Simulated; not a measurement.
# Charge state +1 of V_P in BP (F-43m), part 2 of 2

Aim: the structure, spin and electronic states of V_P in BP (F-43m) with charge +1. The model is a cell of 54 host atoms with 1 P taken out.

Plane-wave PAW DFT, r2SCAN; relaxation and single points of a defect supercell at fixed charge in a uniform background.

So far: Starting point; Geometry, r2SCAN.

**3. Single point**

Level of this step: plane-wave PAW DFT, r2SCAN; single point of a charged defect supercell on the structure relaxed with r2SCAN; PAW set soft_1.

This run also reports how far each state near the gap is spread.

qp1.point/input.yaml

```yaml
crystal:
  checkpoint: "../qp1.relax.run"
  host: checkpoint
total_charge: 1
basis:
  ecutwfc: 500
  xc_grid: 2
hamiltonian:
  xc: r2scan
  pseudopotentials: { kind: paw, paw: { folder: soft_1 } }
kpoints:
  mp_grid: { grid: [2, 2, 2], shift: [0.5, 0.5, 0.5] }
scf:
  occupations: { method: fixed }
  max_iter: 60
output:
  forces: true
  eigenvalues: true
  charged_corrections:
    epsilon: 9.31
    static_epsilon: 9.42
    defect_position: [0.25, 0.583333, 0.583333]
  eigenstates: { localisation: true }
  populations: true
  band_densities: [{ bands: [v1, v1] }, { bands: [c1, c1] }]
  write_density: true
  write_potential: true
  volumetric_format: npy
  elf: true
checkpoint:
  read: "../qp1.relax.run"
  write: "../qp1.point.run"
  compress: false
  write_wavefunctions: false
  write_every: 100000
```

Command:

```console
$ dft run input.yaml --threads 4 --pin off --max-ram 7536MiB --backend cpu --events-out ev --progress --plain --runs-dir out
```

Numbers of over 12 decimals in the logs are rounded to 6 here.

What it wrote:

```text
[...]
crystal.checkpoint: the structure is that of <dir>, a `relax` run, at its step 4: its result, under r2scan at a charge of 1 e; 53 atoms read, 0 with a starting moment; crystal.structure_sha256 for this input is
[...]
Crystal: 53 atoms, lattice volume = 602.196 Å³
Basis set: ecut = 500 eV, 15353 PW (Γ), exchange–correlation on 144×144×144 points (8 copies of the dense FFT grid, shifted against one another)
Bands: 158, of which v1, the nominal top of the filled ones, is band 105 counted from 1 (104 counted from 0)
Symmetry: 1 space group operations
[...]
k-points: 4 of 8 (time reversal used)
[...]
SCF iter   1: F=—  HF=-23995.229916 eV  |F-HF|=—  |Δ(HF+E_count)|=         —  Δρ=1.66e-6  dr2=1.37e-8  dr2_τ=2.74e-10  ethr=2.06e-11  ⟨swp⟩=3.0  Hψ=1470  notcnv=0
[...]
SCF iter   2: F=-23995.229916 eV  HF=-23995.229916 eV  |F-HF|=4.68e-9  |Δ(HF+E_count)|=   7.27e-9  Δρ=1.06e-6  dr2=5.44e-9  dr2_τ=7.61e-11  ethr=6.51e-12  ⟨swp⟩=8.8  Hψ=2969  notcnv=0
SCF 1 converged in 2 iterations: F = -23995.229916 eV  dr2 = 5.44e-9
[...]
SCF converged after 2 iterations
Free energy (F): -23995.229916 eV
[...]
Internal energy: -23995.229916 eV  (E = F + TS)
E sigma→0 (E₀):  -23995.229916 eV
Fermi energy:    8.997059 eV
[...]
--- Forces (eV/Å), atoms counted from 1 ---
  atom   1  B      0.00584020    -0.00290141    -0.00019262
  atom   2  P     -0.00083349    -0.00201698     0.00276291
  [... 8 atoms left out ...]
  atom  11  P     -0.00821213    -0.00576989    -0.00129934
  [... 1 atom left out ...]
  atom  13  P      0.00244423     0.01185417    -0.00019315
  [... 1 atom left out ...]
  atom  15  P     -0.00531679     0.00104573    -0.01037757
  atom  16  B      0.00623427    -0.01004273    -0.01025296
  [... 4 atoms left out ...]
  atom  21  P      0.01041898    -0.00985266    -0.00984745
  [... 3 atoms left out ...]
  atom  25  P      0.01329001    -0.00744203    -0.00473863
  [... 1 atom left out ...]
  atom  27  P      0.00638998    -0.00745835    -0.01528772
  atom  28  B     -0.01177167     0.00642751    -0.00533612
  [... 3 atoms left out ...]
  atom  32  B     -0.00813712    -0.00432224     0.00736360
  [... 1 atom left out ...]
  atom  34  B      0.00909101     0.01136386     0.01378378
  [... 19 atoms left out ...]
  max |Σ_I F_I| component: 1.44e-3 eV/Å
--- Charged-cell corrections in eV (Makov–Payne, q = +1.000 e, ε = 9.310 of the electrons, 9.420 with the ions) ---
[...]
E_corr1          = +0.264504  (monopole, q²α_M/2εL)
  F Makov-Payne    = n/a  (the rows are of the electrons' constant alone; dft place-levels tells what screens the charge)
[...]
--- Band table (eV) ---
[...]
[... further k-points left out ...]
--- Löwdin populations: 53 sites ---
  site symbol       q [e]
     0      B      3.6565
     1      P      4.2439
  [... 8 atoms left out ...]
    10      P      4.2400
  [... 1 atom left out ...]
    12      P      4.2404
  [... 1 atom left out ...]
    14      P      4.2400
    15      B      3.4643
  [... 4 atoms left out ...]
    20      P      4.2404
  [... 3 atoms left out ...]
    24      P      4.2403
  [... 1 atom left out ...]
    26      P      4.2401
    27      B      3.4641
  [... 3 atoms left out ...]
    31      B      3.4642
  [... 1 atom left out ...]
    33      B      3.4838
  [... 19 atoms left out ...]
  spilling = 0.008742 (of n_electrons = 210.000000)
--- Band densities, each state counted as filled ---
  window                                       electrons  max residual (eV)  cut levels
  bands: [v1, v1]                               2.000000             2.1e-9           1
  bands: [c1, c1]                               2.000000             3.8e-5           0
```

Elapsed: 24 s, on 4 threads of Arm Neoverse V2, shared host; peak memory 2.4 GiB; 92 s of CPU time.

States next to the filling edge at the first k-point, on the run's own zero (eigenstates.tsv). The participation number counts the atoms that a state is spread over, of 53; bands count from 0.

| spin | band | energy (eV) | occupation | participation | largest share on | share |
| --- | --- | --- | --- | --- | --- | --- |
| both | 99 | 7.957 | 2.00 | 11.5 | B16 | 0.15 |
| both | 100 | 8.152 | 2.00 | 47.0 | B26 | 0.03 |
| both | 101 | 8.152 | 2.00 | 47.0 | B14 | 0.03 |
| both | 102 | 8.290 | 2.00 | 45.8 | B9 | 0.04 |
| both | 103 | 8.996 | 2.00 | 45.5 | B9 | 0.04 |
| both | 104 | 8.997 | 2.00 | 45.5 | B9 | 0.04 |
| both | 105 | 10.649 | 0.00 | 6.5 | B34 | 0.37 |
| both | 106 | 11.082 | 0.00 | 10.0 | B32 | 0.28 |
| both | 107 | 11.082 | 0.00 | 10.0 | B16 | 0.22 |
| both | 108 | 11.472 | 0.00 | 45.7 | B28 | 0.06 |
| both | 109 | 11.473 | 0.00 | 45.7 | B16 | 0.06 |

Under r2SCAN at the first k-point of a 2×2×2 shifted mesh, the highest filled state is spread over 46 of 53 atoms, and the lowest empty one, 1.65 eV above it, is spread over 6 of 53 atoms.

Löwdin populations of the atoms near the centre, and their excess over far atoms of the same element, which can also hold differences between inequivalent host sites (the log counts sites from 0):

| atom | distance from the centre (Å) | electrons | excess |
| --- | --- | --- | --- |
| B34 | 2.04 | 3.484 | -0.154 |
| B32 | 2.06 | 3.464 | -0.174 |
| B28 | 2.06 | 3.464 | -0.174 |
| B16 | 2.06 | 3.464 | -0.174 |
| P27 | 3.14 | 4.240 | -0.007 |
| P15 | 3.14 | 4.240 | -0.007 |
| P11 | 3.14 | 4.240 | -0.007 |
| P25 | 3.14 | 4.240 | -0.007 |

Smooth density of the highest filled band in the ac plane at fractional y = 0.583, through the centre, with atoms of P within 0.45 Å of it.

Ten steps, logarithmic in the rise over the least value, from '_' (0.02 × 1e-2 Å⁻³) to '@' (3.78 × 1e-2 Å⁻³), each cell a mean:
```
++++****++++**######**++++++==--++**++****##%%##++====
========++==::==**++======++==::--++++==++++****==::==
--::::::::--::--====--::::::--::----==--::--======----
==--::::::--====++**==--::....--++++==::....::==++++++
++++++==++++++++++****++==::..--==++++--....--==++**++
++**##****########++++**++==::::==++++==::::--++++**++
##%%%%%%####%%@@@@%%++++**++----++++++++====--==++++==
##@@@@@@%%%%%%@@@@@@%%++++**++==**####******++++++++==
**%%@@@@@@%%%%@@@@@@@@##++++++==**############**====++
**##%%%%%%%%%%%%@@@@@@%%**====::++######****####==::++
++++**##%%%%%%%%%%%%%%##**==--::--++****++++++**==--==
==--==++####%%%%%%%%####++==::--++++====--------==++++
++--::--++##%%@@@@@@%%##++--..--++**++--::......::==++
**++--..--++##%%@@@@%%##++--..::==****==::..____..--++
****++--::==**##%%@@%%##++==::--==++****==--..__..--++
++****++====++****####**++==----==++++**++++==::..::==
====++++++====++++====++++++==--========++++++==::----
::::--======::::==++++******++::::==------======....::
..____..--==++++==++++++++++++==++**++--::..::::..::::
--..____::==**##**++========--++##%%##++::______--====
==--..__::==**####**==::::::::==**####**--..____::==++
++==::..::==++**##**++--..__..--++####**==--::..::==++
**++==----++**####**++==--::::--++******++++++==----++
++****++==++########++++++==--==++++******####**==--==
```
Columns run along a (9.5 Å), rows up along c (9.5 Å). Atoms in or near the plane, at fractional coordinates: P at (0.25, 0.25), P at (0.25, 0.92), P at (0.58, 0.25), P at (0.58, 0.58), P at (0.58, 0.92), P at (0.92, 0.25), P at (0.92, 0.58), P at (0.92, 0.92).

Smooth density of the lowest empty band in the ac plane at fractional y = 0.583, through the centre, with atoms of P within 0.45 Å of it.

Ten steps, logarithmic in the rise over the least value, from '0' (0.000 Å⁻³) to '9' (0.070 Å⁻³), each cell a mean:
```
322222466553210012245554233
211011134432110001112233212
210012324431100000000235422
543224554543200011000245543
665434665455421012100245533
787645677545542123321135543
899755689864553234554234543
799865579986454345666534543
689875457998644356666664444
578875435777754246666666323
456665444456654213544455312
223455666554433112222223322
211245678875421012200001123
321135689997631012320000012
332124679998752012322000001
233322456787654123322100001
112332234333333123321110011
000122124544444212211000001
000024444555555423200000000
000024665344444445532000000
100013566422233235654210001
110013466641011125666420001
222113566653100024677642012
333213566654210013466654123
```
Columns run along a (9.5 Å), rows up along c (9.5 Å). Atoms in or near the plane, at fractional coordinates: P at (0.25, 0.25), P at (0.25, 0.92), P at (0.58, 0.25), P at (0.58, 0.58), P at (0.58, 0.92), P at (0.92, 0.25), P at (0.92, 0.58), P at (0.92, 0.92).

Electrostatic potential energy in the ac plane at fractional y = 0.583, through the centre, with atoms of P within 0.45 Å of it. With pseudopotentials it is smooth inside the atoms' cores, unlike the true potential.

Ten even steps from '0' (-40 eV) to '9' (14 eV), each cell a mean:
```
888740026888840026888850016
689850001789850001789860001
489983000589983000489984000
589997422589998522589998522
789999877789999877789999877
889999998889999988889999988
679999998778888888678988887
778999999777865578767875578
888999999988840026888851026
689999999999850001789860001
489999999999983000589983000
589999999999997422589998521
789999999999999877789999877
889999998899999988889999988
678888898788988888678888888
767864578767864578767864578
888740016878740016888840026
789850001788850001689850001
489983000589984000489983000
589998522589998522589998522
789999887889999887789999877
889999988889999988889999988
678888888678888888678988888
767864578767864578767865578
```
Columns run along a (9.5 Å; values clipped at the 3rd and 97th percentile), rows up along c (9.5 Å). Atoms in or near the plane, at fractional coordinates: P at (0.25, 0.25), P at (0.25, 0.92), P at (0.58, 0.25), P at (0.58, 0.58), P at (0.58, 0.92), P at (0.92, 0.25), P at (0.92, 0.58), P at (0.92, 0.92).

**4. What came out**

```
charge                                                                 : +1
total moment                                                           : none, the run has no spin polarisation
energy gained in the first finished relaxation of this state as set up : 1.97 eV, from the randomly displaced start
largest displacement from the ideal sites                              : 0.13 Å
atoms nearest to the centre                                            : B 2.04, B 2.06, B 2.06, B 2.06, P 3.14, P 3.14, P 3.14, P 3.14, P 3.14, P 3.14, P 3.15, P 3.15, P 3.15, P 3.15 Å
highest filled state at the first k-point                              : spread over 46 of 53 atoms
lowest empty state at the first k-point                                : 1.65 eV above it, spread over 6 of 53 atoms
```

At charge +1 the cell relaxes by 1.97 eV from its start (a figure that depends in part on that start) in its first finished relaxation; after the last one (r2SCAN) atoms stand up to 0.13 Å from the ideal sites; at the first k-point the highest filled state is spread over 46 of 53 atoms and the lowest empty one lies 1.65 eV above it. The energy fell by 1.975 eV from the randomly displaced start; against the sites as typed, B32 ends farthest off, by 0.13 Å, once the mean shift is taken out. Keep in mind: r2SCAN makes the gap too small and tends to spread out bound carriers.

[Logs are printed without paths, hosts, clocks, repeated set-up lines and the standing remarks that a program may print on its own settings, such as how far it seeks lower states.]

[Hosts, paths, dates, database ids (printed as entryN), source tags and the programs' standing remarks are cut or masked in the printed files.]

[A defect's name tells the site on which it was built; relaxed atoms can leave that site.]

[For some hosts the program warned that the k-mesh of the response run may be too coarse for force constants and the static dielectric constant; such warnings are not shown here.]
